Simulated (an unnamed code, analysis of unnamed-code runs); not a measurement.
**Preparing ScOF (P2_1/c) as a host crystal**

Aim: the runs on the perfect crystal ScOF (P2_1/c) that a defect calculation needs first.

Calculated with the unnamed code; plane-wave PAW DFT, r2SCAN; relaxation of the host's cell and atoms, in the first sound run; inputs show where later runs differ.

Report form: the programs' logs are mostly left out.

## 1. Starting point

It takes space group P2_1/c (No. 14, monoclinic). The conventional cell has a = 5.184 Å, b = 5.156 Å, c = 5.250 Å, α = 90.00°, β = 99.86°, γ = 90.00°. Nearest to Sc lie 4 O at 2.07 to 2.14 Å and 3 F at 2.14 to 2.28 Å. O has 4 Sc at 2.07 to 2.14 Å nearest. F has 3 Sc at 2.14 to 2.28 Å nearest. Farther neighbours and most contacts between anions are not listed.

## 2. Host cell relaxation

Cell and atoms are relaxed together, until forces and stress fall under their thresholds.

Input file cell/input.yaml:

```yaml
crystal:
  lattice:
    - [5.1842765, 0.0, 0.0]
    - [0.0, 5.1559509, 0.0]
    - [-0.898973, 0.0, 5.1720209]
  atoms:
    - { symbol: Sc, position: [0.69218549, 0.47249164, 0.28775489] }
    - { symbol: Sc, position: [0.30781451, 0.97249164, 0.21224511] }
    - { symbol: Sc, position: [0.30781451, 0.52750836, 0.71224511] }
    - { symbol: Sc, position: [0.69218549, 0.02750836, 0.78775489] }
    - { symbol: O, position: [0.54410088, 0.74629338, 0.0121575] }
    - { symbol: O, position: [0.45589912, 0.24629338, 0.4878425] }
    - { symbol: O, position: [0.45589912, 0.25370662, 0.9878425] }
    - { symbol: O, position: [0.54410088, 0.75370662, 0.5121575] }
    - { symbol: F, position: [0.94311019, 0.32531447, 0.65783167] }
    - { symbol: F, position: [0.05688981, 0.82531447, 0.84216833] }
    - { symbol: F, position: [0.05688981, 0.67468553, 0.34216833] }
    - { symbol: F, position: [0.94311019, 0.17468553, 0.15783167] }
basis:
  ecutwfc: 500
  xc_grid: 2
hamiltonian:
  xc: r2scan
kpoints:
  mp_grid: { grid: [6, 6, 6] }
scf:
  occupations: { method: fixed }
  max_iter: 100
relax:
  f_tol: 0.005
  max_steps: 60
  cell: {}
output:
  forces: true
  stress: true
checkpoint:
  write: "../cell.run"
  compress: false
  write_wavefunctions: false
  write_every: 100000
```

Started as:

```
$ dft run input.yaml --threads 4 --pin off --max-ram 7536MiB --backend cpu --events-out ev --progress --plain --runs-dir out
```

Run time: 86 s. Hardware: 4 threads of Intel Xeon Platinum 8259CL at 2.50GHz (Skylake/Cascade Lake), shared host; peak memory 1.2 GiB.

Step by step:

| step | energy less that of the first step (eV) | largest force component (eV/Å) | pressure (GPa) | volume (Å³) |
| --- | --- | --- | --- | --- |
| 1 | 0.0000 | 0.0694 | -1.26 | 138.25 |
| 2 | -0.0048 | 0.0076 | -0.24 | 137.44 |
| 3 | -0.0053 | 0.0054 | 0.03 | 137.20 |
| 4 | -0.0053 | 0.0046 | 0.03 | 137.21 |
| 5 | -0.0054 | 0.0029 | 0.01 | 137.22 |
| 6* | -0.0044 | 0.0029 | 0.01 | 137.22 |

Relaxation steps marked * repeat the geometry before them on a plane-wave basis chosen anew for their cell, so energy and pressure can jump there.

Forces are held to the 4 operations that the run works with; a distortion that breaks them can't arise in this run.

| cell as run | before | after | change |
| --- | --- | --- | --- |
| a (Å) | 5.184 | 5.169 | -0.3 % |
| b (Å) | 5.156 | 5.145 | -0.2 % |
| c (Å) | 5.250 | 5.236 | -0.2 % |
| β (°) | 99.86 | 99.82 | -0.0 % |
| volume (Å³/atom) | 11.52 | 11.44 | -0.7 % |

The atoms that moved most (Å, as changes of fractional coordinates times the final cell):

| atom | dx | dy | dz | length |
| --- | --- | --- | --- | --- |
| F12 | -0.005 | -0.010 | 0.008 | 0.014 |
| F10 | 0.005 | 0.010 | -0.008 | 0.014 |
| F11 | 0.005 | -0.010 | -0.008 | 0.014 |
| F9 | -0.005 | 0.010 | 0.008 | 0.014 |

This step gave:

```
pressure : 0.01228 GPa
```

The relaxation ends with a largest force component of 0.0029 eV/Å and a pressure of 0.01 GPa.

## 3. Primitive cell on a dense mesh

A dense mesh gives the host's converged energy, against which the supercell's sampling is tested.

This step: plane-wave PAW DFT, r2SCAN; single point of the host's primitive cell on a dense mesh (unnamed code).

Input file dense/input.yaml:

```yaml
crystal:
  lattice:
    - [5.1691255776, 0.0, 0.0014062208]
    - [0.0, 5.1449317639, 0.0]
    - [-0.8949428767, 0.0, 5.1594328921]
  atoms:
    - { symbol: Sc, position: [0.6918556185, 0.4725237177, 0.2876945939] }
    - { symbol: Sc, position: [0.3081443815, 0.9725237177, 0.2123054061] }
    - { symbol: Sc, position: [0.3081443815, 0.5274762823, 0.7123054061] }
    - { symbol: Sc, position: [0.6918556185, 0.0274762823, 0.7876945939] }
    - { symbol: O, position: [0.5440919117, 0.7462106556, 0.0123117844] }
    - { symbol: O, position: [0.4559080883, 0.2462106556, 0.4876882156] }
    - { symbol: O, position: [0.4559080883, 0.2537893444, 0.9876882156] }
    - { symbol: O, position: [0.5440919117, 0.7537893444, 0.5123117844] }
    - { symbol: F, position: [0.9424142544, 0.3273119353, 0.6593833345] }
    - { symbol: F, position: [0.0575857456, 0.8273119353, 0.8406166655] }
    - { symbol: F, position: [0.0575857456, 0.6726880647, 0.3406166655] }
    - { symbol: F, position: [0.9424142544, 0.1726880647, 0.1593833345] }
basis:
  ecutwfc: 500
  xc_grid: 2
hamiltonian:
  xc: r2scan
kpoints:
  mp_grid: { grid: [6, 6, 6] }
scf:
  occupations: { method: fermi_dirac, width: 0.01 }
  max_iter: 80
```

Wall time 15 s (4 threads); peak memory 1.1 GiB.

## 4. Self-consistent run

This step: plane-wave PAW DFT, r2SCAN; single point of the defect-free supercell, a test of its k-points (unnamed code).

System of this step: ScOF (P2_1/c). The cell holds 48 atoms: 16 Sc, 16 O and 16 F. Cell: a = 9.479 Å, b = 8.448 Å, c = 9.479 Å, α = 109.8°, β = 114.3°, γ = 108.8°.

Input file pristine.sampling/input.yaml:

```yaml
crystal:
  lattice:
    - [-6.0640684543, 5.1449317639, 5.1580266713]
    - [4.2741827009, -5.1449317639, 5.1608391129]
    - [6.0640684543, 5.1449317639, -5.1580266713]
  atoms:
    - { symbol: Sc, position: [0.3801091558, 0.4897751062, 0.5821896681] }
    - { symbol: Sc, position: [0.3801091558, 0.9897751062, 0.0821896681] }
    - { symbol: Sc, position: [0.8801091558, 0.4897751062, 0.0821896681] }
    - { symbol: Sc, position: [0.8801091558, 0.9897751062, 0.5821896681] }
    - { symbol: Sc, position: [0.0924145619, 0.2602248938, 0.1403340496] }
    - { symbol: Sc, position: [0.0924145619, 0.7602248938, 0.6403340496] }
    - { symbol: Sc, position: [0.5924145619, 0.2602248938, 0.6403340496] }
    - { symbol: Sc, position: [0.5924145619, 0.7602248938, 0.1403340496] }
[... 36 atom lines left out ...]
    - { symbol: F, position: [0.1660356996, 0.0508987945, 0.0575511596] }
    - { symbol: F, position: [0.1660356996, 0.5508987945, 0.5575511596] }
    - { symbol: F, position: [0.6660356996, 0.0508987945, 0.5575511596] }
    - { symbol: F, position: [0.6660356996, 0.5508987945, 0.0575511596] }
basis:
  ecutwfc: 500
  xc_grid: 2
hamiltonian:
  xc: r2scan
kpoints:
  mp_grid: { grid: [1, 1, 1] }
scf:
  occupations: { method: fermi_dirac, width: 0.01 }
  max_iter: 80
```

Run time: 5.5 s. Hardware: 4 threads; peak memory 1.1 GiB; 19 s of CPU time.

Numbers from this step:

- energy over dense mesh: 0.002601 eV/atom

## 5. Defect free supercell relaxed from its symmetric sites

This cell, the one that will hold the defects, is built from the relaxed host. Its coarser k-points can move the atoms a little, so it is relaxed from the symmetric sites, as the reference for the test of stability.

This step: plane-wave PAW DFT, r2SCAN; relaxation of the defect-free supercell from its symmetric sites (unnamed code).

pristine.symmetric/input.yaml, as its differences from pristine.sampling/input.yaml of step 4:

```diff
@@ -64 +64,12 @@
   max_iter: 80
+output:
+  forces: true
+relax:
+  f_tol: 0.01
+  max_steps: 60
+  escape_saddle: false
+checkpoint:
+  write: "../pristine.symmetric.run"
+  compress: false
+  write_wavefunctions: false
+  write_every: 100000
```

Wall time 19 s (4 threads); peak memory 1.1 GiB; 67 s of CPU time.

The steps of the relaxation:

| step | energy less that of the first step (eV) | largest force component (eV/Å) |
| --- | --- | --- |
| 1 | 0.0000 | 0.0225 |
| 2 | -0.0011 | 0.0111 |
| 3 | -0.0020 | 0.0078 |
| 4 | -0.0026 | 0.0062 |

Forces are held to the 16 operations that the run works with; a distortion that breaks them can't arise in this run.

The atoms that moved most (Å):

| atom | dx | dy | dz | length |
| --- | --- | --- | --- | --- |
| F38 | -0.007 | -0.013 | 0.014 | 0.020 |
| F35 | 0.007 | -0.013 | -0.014 | 0.020 |
| F47 | 0.007 | 0.013 | -0.014 | 0.020 |
| F34 | 0.007 | -0.013 | -0.014 | 0.020 |
| F45 | 0.007 | 0.013 | -0.014 | 0.020 |
| F46 | 0.007 | 0.013 | -0.014 | 0.020 |
| F40 | -0.007 | -0.013 | 0.014 | 0.020 |
| F33 | 0.007 | -0.013 | -0.014 | 0.020 |

## 6. Defect free supercell relaxed from displaced atoms

This step: plane-wave PAW DFT, r2SCAN; relaxation of the defect-free supercell from random displacements, a test of the host's stability (unnamed code).

pristine.rattled/input.yaml, as its differences from pristine.symmetric/input.yaml of step 5:

```diff
@@ -68,6 +68,6 @@
   f_tol: 0.01
-  max_steps: 60
-  escape_saddle: false
+  max_steps: 120
+  random_displacement: { amplitude: 0.08, seed: 57 }
 checkpoint:
-  write: "../pristine.symmetric.run"
+  write: "../pristine.rattled.run"
   compress: false
```

It took 23 s on 4 threads; peak memory 1.1 GiB; 86 s of CPU time.

Step by step:

| step | energy less that of the first step (eV) | largest force component (eV/Å) |
| --- | --- | --- |
| 1 | 0.0000 | 2.4652 |
| 2 | -1.5849 | 0.7354 |
| 3 | -1.9900 | 0.0383 |
| 4 | -1.9921 | 0.0028 |

The atoms that moved most (Å, from the sites as typed, ahead of the random displacement, the mean shift of all atoms taken out):

| atom | dx | dy | dz | length |
| --- | --- | --- | --- | --- |
| F33 | 0.007 | -0.013 | -0.014 | 0.020 |
| F44 | -0.007 | 0.013 | 0.014 | 0.020 |
| F48 | 0.007 | 0.013 | -0.013 | 0.020 |
| F42 | -0.006 | 0.012 | 0.013 | 0.019 |
| F37 | -0.006 | -0.013 | 0.013 | 0.019 |
| F40 | -0.007 | -0.012 | 0.013 | 0.019 |
| F39 | -0.007 | -0.012 | 0.013 | 0.019 |
| F47 | 0.006 | 0.012 | -0.013 | 0.019 |

The relaxation ends 42 meV an atom lower than the displaced start, with a largest force component of 0.0028 eV/Å.

## 7. Outcome

```
primitive cell vectors, lengths                                      : 5.169, 5.145, 5.236 Å
supercell relaxed in its symmetry less the displaced and relaxed one : 0.000 eV
energy an atom at the zone centre alone less that on the dense mesh  : 0.003 eV
```

What this shows: Step 2: First to last step the energy falls by 0.004 eV, across changes of basis; the largest move, 0.014 Å, is that of F12 and 3 other atoms alike. Step 5: From the first step to the last the energy fell by 0.003 eV, and the largest move was 0.020 Å (F38 and 15 other atoms alike). Step 6: The energy fell by 1.992 eV from the randomly displaced start; against the sites as typed, F33 ends farthest off, by 0.02 Å, once the mean shift is taken out. The displaced cell ends within 0.01 eV of the symmetric one relaxed in its symmetry, so no lower structure shows in this supercell. All at zero temperature.

[Logs are printed without paths, hosts, clocks, repeated set-up lines and the standing remarks that a program may print on its own settings, such as how far it seeks lower states.]

[Hosts, paths, dates, database ids (printed as entryN), source tags and the programs' standing remarks are cut or masked in the printed files.]

[Runs of the host that timed out are not shown.]

[For some hosts the program warned that the k-mesh of the response run may be too coarse for force constants and the static dielectric constant; such warnings are not always shown.]
